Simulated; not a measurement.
# O_i (6-fold void) (+1) in a 64-atom cell of LiLaO2 (P2_1/c), part 2 of 2

How does the lattice of LiLaO2 (P2_1/c) respond to O_i (6-fold void) at charge +1, and which states lie at the filling edge? The model is a cell of 64 host atoms with 1 O put in.

Plane-wave PAW DFT, PBEsol; relaxation and single points of a defect supercell at fixed charge in a uniform background.

So far: The structure; Geometry, PBEsol.

### Step 2. Geometry, PBEsol (continued)

Level of this step: plane-wave PAW DFT, PBEsol; relaxation of all atoms of a defect supercell at fixed charge in a uniform background.

The steps of the relaxation:

```
step  energy less that of the first step (eV)  largest force component (eV/Å)
   1                                   0.0000                          4.8847
   2                                  -1.8895                          2.1162
   3                                  -2.5475                          1.7160
   4                                  -2.9791                          1.5933
   5                                  -3.3758                          1.6484
   6                                  -3.5240                          2.0528
   7                                  -3.6617                          0.5645
   8                                  -3.7601                          0.4431
   9                                  -3.8646                          0.6209
  10                                  -3.9313                          0.7146
  11                                  -4.0825                          0.3348
  12                                  -4.0671                          0.6358
  13                                  -4.1238                          0.0640
  14                                  -4.1247                          0.0745
  15                                  -4.1283                          0.0320
  16                                  -4.1286                          0.0340
  17                                  -4.1293                          0.0138
```

Relaxation step 12 was tried and not accepted.

The atoms that moved most (Å, from the sites as typed, ahead of the random displacement, the mean shift of all atoms taken out):

```
atom      dx      dy      dz  length
 O65  -1.269  -0.201  -0.227   1.305
 Li5  -0.163  -0.276  -0.863   0.920
 Li9  -0.102  -0.008  -0.419   0.431
 O61  -0.149   0.312   0.246   0.424
Li16   0.082  -0.007   0.198   0.215
 Li1  -0.138   0.146   0.012   0.201
La17   0.084   0.133  -0.058   0.168
Li11   0.024  -0.045  -0.143   0.151
```

The largest force component ends at 0.0138 eV/Å, within the tolerance of 0.02 eV/Å. The energy fell by 4.13 eV, counted from the randomly displaced start.

Neighbours of O65 at the end:

```
atom  distance (Å)
 O61         1.391
 Li5         1.815
La17         2.481
Li15         2.694
 O43         2.843
 O49         2.975
 O46         2.979
 O38         2.982
La30         3.006
```

Among the atoms that came to bonding distance: O61–O65 1.39 Å (from 2.02).

### Step 3. Single point on the relaxed structure

Defect states can disperse in a cell of this size, so the energy is taken again at a 2×2×2 shifted mesh, on the relaxed structure. This run also reports how far each state near the gap is spread, and the spin density at the nuclei.

The sampling is now a 2×2×2 shifted mesh.

File qp1_M1.point/input.yaml:

```yaml
crystal:
  checkpoint: "../qp1_M1.relax.run"
  host: checkpoint
total_charge: 1
basis:
  ecutwfc: 420
  xc_grid: 2
hamiltonian:
  xc: pbesol
kpoints:
  mp_grid: { grid: [2, 2, 2], shift: [0.5, 0.5, 0.5] }
magnetization:
  spin_polarized: true
  initial_magnetization: 1
  spin_locking: { lock_magnetization: hard }
scf:
  occupations: { method: fermi_dirac, width: 0.01 }
  max_iter: 80
output:
  forces: true
  eigenvalues: true
  charged_corrections:
    epsilon: [4.5, 4.58, 4.51]
    static_epsilon: [[20.94, 0.0, 1.74], [0.0, 19.87, 0.0], [1.74, 0.0, 23.55]]
    defect_position: [0.165651, 0.562447, 0.500362]
  eigenstates: { localisation: true }
  populations: true
  efg: {}
checkpoint:
  read: "../qp1_M1.relax.run"
  write: "../qp1_M1.point.run"
  compress: false
  write_wavefunctions: false
  write_every: 100000
```

The run is started by

```console
dft run input.yaml --threads 4 --pin off --max-ram 7536MiB --backend cpu --events-out ev --progress --plain --runs-dir out
```

Numbers of over 12 decimals in the logs are rounded to 6 here.

What it wrote:

```text
[...]
crystal.checkpoint: the structure is that of <dir>, a `relax` run, at its step 17: its result, under pbesol at a charge of 1 e; 65 atoms read, 0 with a starting moment; crystal.structure_sha256 for this input is
La: projections on atomic orbitals take those of the free atom [Kr 4d10] 4f0 5s2 5p6 5d1 6s2, of charge +0.00 (hamiltonian.pseudopotentials.projection_atoms); the dataset's partial waves leave at most 1.9e-5 of an orbital's norm unspanned inside its sphere
La: output.efg is read without spin–orbit coupling, which moves field gradients at and beside such atoms by some per cent and up to a factor of two; PAW files take it under magnetization.noncollinear and magnetization.spin_orbit
[...]
Crystal: 65 atoms, lattice volume = 819.245 Å³
Basis set: ecut = 420 eV, 16015 PW (Γ), exchange–correlation on 150×128×150 points (8 copies of the dense FFT grid, shifted against one another)
Bands: 276, of which v1, the nominal top of the filled ones, is band 211 counted from 1 (210 counted from 0)
Symmetry: 1 space group operations
[...]
k-points: 4 of 8 (time reversal used)
[...]
Stability of the state it starts from, as read at its close in the collinear treatment: not read negative (Ritz values of 1 − χ₀K, real part plus size of imaginary part, from 1.0 to 1.2, by its mixing steps under no symmetry); [...]
Starting moments: Σ|m| = 1 μB on 65 of 65 sites; this step starts from the density that it was given
[...]
iter 1 solved again at ethr=4.61e-6 eV; its pass at ethr=3.10e-3 eV (dr2=1.94e-2 eV) is discarded
[...]
SCF iter  12: F=-120443.520361 eV  HF=-120443.520361 eV  |F-HF|=2.62e-10  |Δ(HF+E_count)|=  2.76e-10  Δρ=2.15e-7 (↑9.56e-8 ↓2.15e-7)  dr2=6.67e-10  dr2_m=6.27e-11  M=1.000 μB ∫|m|=1.109 μB  ethr=1.90e-12  ⟨swp⟩=2.0  Hψ=3925  notcnv=0
SCF 1 converged in 12 iterations: F = -120443.520361 eV  dr2 = 6.67e-10
[...]
SCF converged after 12 iterations
[...]
Magnetization: 1.0000 μB (211.0000 up, 210.0000 down)
Absolute magnetization: 1.1115 μB (∫|ρ↑−ρ↓|, with the PAW one-centre terms)
[...]
Per-site moments (μB) at R_I (Å): [(0.00133559, 0.772777), (-5.523156236736544e-5, 0.783843), (-1.4441266335217287e-5, 0.779602), [... 62 left out ...]
Free energy (F): -120443.520361 eV
[...]
Internal energy: -120443.515421 eV  (E = F + TS)
E sigma→0 (E₀):  -120443.517891 eV
Entropy (-TS):   -0.004940 eV (-0.076 meV/atom)
Fermi energy:    8.758872 (↑ 10.679816, ↓ 8.756985) eV
[...]
--- Forces (eV/Å), atoms counted from 1 ---
  atom   1  Li     0.00979316    -0.01581869     0.00413141
  atom   2  Li     0.00149538    -0.00511636    -0.00291981
  [... 2 atoms left out ...]
  atom   5  Li    -0.00018697     0.02000789    -0.01245005
  [... 11 atoms left out ...]
  atom  17  La    -0.01723918    -0.03497639     0.01276504
  [... 4 atoms left out ...]
  atom  22  La     0.00318457    -0.01600007    -0.00486866
  [... 11 atoms left out ...]
  atom  34  O      0.00017829     0.00633961     0.00974610
  [... 3 atoms left out ...]
  atom  38  O     -0.03018018    -0.02438219    -0.00928593
  [... 4 atoms left out ...]
  atom  43  O     -0.01326631    -0.01412565    -0.00061805
  [... 2 atoms left out ...]
  atom  46  O      0.01009026     0.01255696     0.02300136
  [... 14 atoms left out ...]
  atom  61  O     -0.00009483     0.03037358     0.05967009
  [... 3 atoms left out ...]
  atom  65  O      0.01340597    -0.01731367    -0.05701336
  max |Σ_I F_I| component: 7.33e-6 eV/Å
--- PAW observables at the nuclei: V_zz in 10²¹ V/m², potentials from the cell's mean, atoms counted from 1 ---
  [... 2 lines on atoms farther from the defect left out ...]
  atom   2  Li V_zz =    -0.094826   η = 0.8441   by run symmetry: allowed
            electrostatic potential = -174.399900 V   contact ρ = 93.103058 e/Å³   contact ρ_s (e/Å³): all electrons -0.000805, valence -0.000791
  [... 4 lines on atoms farther from the defect left out ...]
  atom   5  Li V_zz =    +0.201224   η = 0.5492   by run symmetry: allowed
[...]
atom  17  La V_zz =    +9.361368   η = 0.7430   by run symmetry: allowed
[...]
atom  22  La V_zz =    +7.929313   η = 0.6191   by run symmetry: allowed
[...]
atom  34  O  V_zz =    +1.037904   η = 0.3260   by run symmetry: allowed
[...]
atom  38  O  V_zz =    -0.882957   η = 0.7667   by run symmetry: allowed
[...]
atom  43  O  V_zz =    -1.117729   η = 0.0956   by run symmetry: allowed
[...]
atom  46  O  V_zz =    -1.103385   η = 0.7878   by run symmetry: allowed
[...]
atom  61  O  V_zz =   +24.781648   η = 0.2899   by run symmetry: allowed
[...]
atom  65  O  V_zz =   +25.655863   η = 0.4104   by run symmetry: allowed
[...]
--- Charged-cell corrections in eV (Makov–Payne, q = +1.000 e, ε = [4.500, 4.580, 4.510] of the electrons, [[20.940, 0.000, 1.740], [0.000, 19.870, 0.000], [1.740, 0.000, 23.550]] with the ions) ---
[...]
F Makov-Payne    = n/a  (the rows are of the electrons' constant alone; dft place-levels tells what screens the charge)
[...]
--- Band table (eV; the first three rows and the last of 8) ---
[...]
[... further k-points left out ...]
--- Löwdin populations: 65 sites ---
  site symbol       q [e]    m [muB]
     0     Li      2.2622    -0.0007
     1     Li      2.2554    -0.0002
  [... 2 atoms left out ...]
     4     Li      2.2655    -0.0011
  [... 11 atoms left out ...]
    16     La     10.2073    -0.0088
  [... 4 atoms left out ...]
    21     La     10.1942    -0.0055
  [... 11 atoms left out ...]
    33      O      6.6521     0.0110
  [... 3 atoms left out ...]
    37      O      6.5719     0.0986
  [... 4 atoms left out ...]
    42      O      6.6441     0.0155
  [... 2 atoms left out ...]
    45      O      6.6235     0.0172
  [... 14 atoms left out ...]
    60      O      6.2415     0.1809
  [... 3 atoms left out ...]
    64      O      6.2904     0.2473
  spilling = 0.004349 (of n_electrons = 421.000000)
```

Elapsed: 3.3 min, on 4 threads of Arm Neoverse V2, shared host; peak memory 4.8 GiB; 12 min of CPU time.

The column dr2 measures how far the density is from self-consistency, as an energy; F and HF (Harris–Foulkes) agree once it is small.

Under PBEsol at a 2×2×2 shifted mesh the largest force component on this structure is 0.06 eV/Å.

From eigenstates.tsv, first k-point; energies on the run's zero. The participation number counts the atoms that a state is spread over, of 65; bands count from 0.

```
spin  band  energy (eV)  occupation  participation  largest share on  share
down   204        8.444        1.00           31.1               O59   0.06
down   205        8.467        1.00           32.7               O53   0.09
down   206        8.503        1.00           28.9               O36   0.07
down   207        8.549        1.00           29.6               O34   0.07
down   208        8.613        1.00           32.7               O65   0.05
down   209        8.651        1.00           32.2               O38   0.08
down   210        8.807        0.01            9.3               O65   0.24
down   211       12.752        0.00           41.4              La21   0.06
down   212       12.808        0.00           31.7              La18   0.08
down   213       12.866        0.00           39.8              La24   0.05
down   214       12.926        0.00           38.6              La25   0.05
  up   205        8.415        1.00           31.4               O40   0.06
  up   206        8.458        1.00           31.6               O53   0.09
  up   207        8.492        1.00           29.4               O42   0.07
  up   208        8.521        1.00           30.5               O34   0.06
  up   209        8.592        1.00           26.8               O59   0.08
  up   210        8.650        1.00           30.6               O47   0.05
  up   211       12.736        0.00           40.4              La21   0.06
  up   212       12.806        0.00           31.5              La18   0.08
  up   213       12.864        0.00           40.1              La24   0.05
  up   214       12.924        0.00           38.5              La32   0.05
  up   215       12.984        0.00           35.7              La30   0.07
```

Löwdin populations of the atoms near the centre, and their excess over far atoms of the same element, which can also hold differences between inequivalent host sites (the log counts sites from 0):

```
atom  distance from the centre (Å)  electrons  excess
 O65                          1.31      6.290  -0.383
La22                          1.96     10.194  -0.033
 O46                          2.04      6.624  -0.050
 O34                          2.09      6.652  -0.021
La17                          2.20     10.207  -0.020
 O61                          2.27      6.242  -0.432
 Li5                          2.56      2.265   0.010
 O43                          2.61      6.644  -0.029
```

The largest moments in the atoms' spheres: O65 0.16, O61 0.12, O38 0.09, O33 0.04, O49 0.03, O57 0.03 μB.

Contact couplings A = (2/3) μ0 ge μB gN μN ρs / (2S h), for each element's most abundant magnetic isotope:

```
atom  isotope  distance from the centre (Å)  contact spin density (e/Å³)  A (MHz)
La30    139La                          2.99                        0.116     10.9
 O65      17O                          1.31                        0.117    -10.5
La17    139La                          2.20                      -0.0930     -8.8
 O61      17O                          2.27                       0.0873     -7.8
La22    139La                          1.96                      -0.0696     -6.6
La21    139La                          4.31                      -0.0556     -5.2
 O38      17O                          2.81                       0.0536     -4.8
La18    139La                          5.65                      -0.0461     -4.3
La19    139La                          4.19                      -0.0428     -4.0
La31    139La                          3.00                      -0.0378     -3.6
```

### Step 4. Outcome

```json
{"charge": "+1", "total moment": "1.00 μB, locked in the input", "energy gained in the first finished relaxation of this state as set up": "4.13 eV, from the start as set up", "largest displacement from the places given at the start": "1.30 Å", "neighbours of O65": "O 1.39, Li 1.81, La 2.48, Li 2.69, O 2.84, O 2.97, O 2.98, O 2.98, La 3.01 Å", "states at the filling edge": "filled in part", "largest moment in an atom's sphere": "0.16 μB on O65"}
```

In words: At charge +1 the cell relaxes by 4.13 eV from its start (a figure that depends in part on that start) in its first finished relaxation; after the last one (PBEsol) atoms stand up to 1.30 Å from the places given at the start. The energy fell by 4.129 eV from the randomly displaced start; against the sites as typed, O65 ends farthest off, by 1.30 Å, once the mean shift is taken out. O65 ends 1.31 Å from where it was put, so the defect's name tells the start alone. Under PBEsol at a 2×2×2 shifted mesh, some levels at the filling edge are filled in part, under a smearing of 0.01 eV. Limits: PBEsol makes the gap too small and tends to spread out bound carriers; spin–orbit coupling, which can matter with heavy atoms, is left out.

[Logs are printed without paths, hosts, clocks, repeated set-up lines and the standing remarks that a program may print on its own settings, such as how far it seeks lower states.]

[Hosts, paths, dates, database ids (printed as entryN), source tags and the programs' standing remarks are cut or masked in the printed files.]

[A defect's name tells the site on which it was built; relaxed atoms can leave that site.]

[For some hosts the program warned that the k-mesh of the response run may be too coarse for force constants and the static dielectric constant; such warnings are not shown here.]
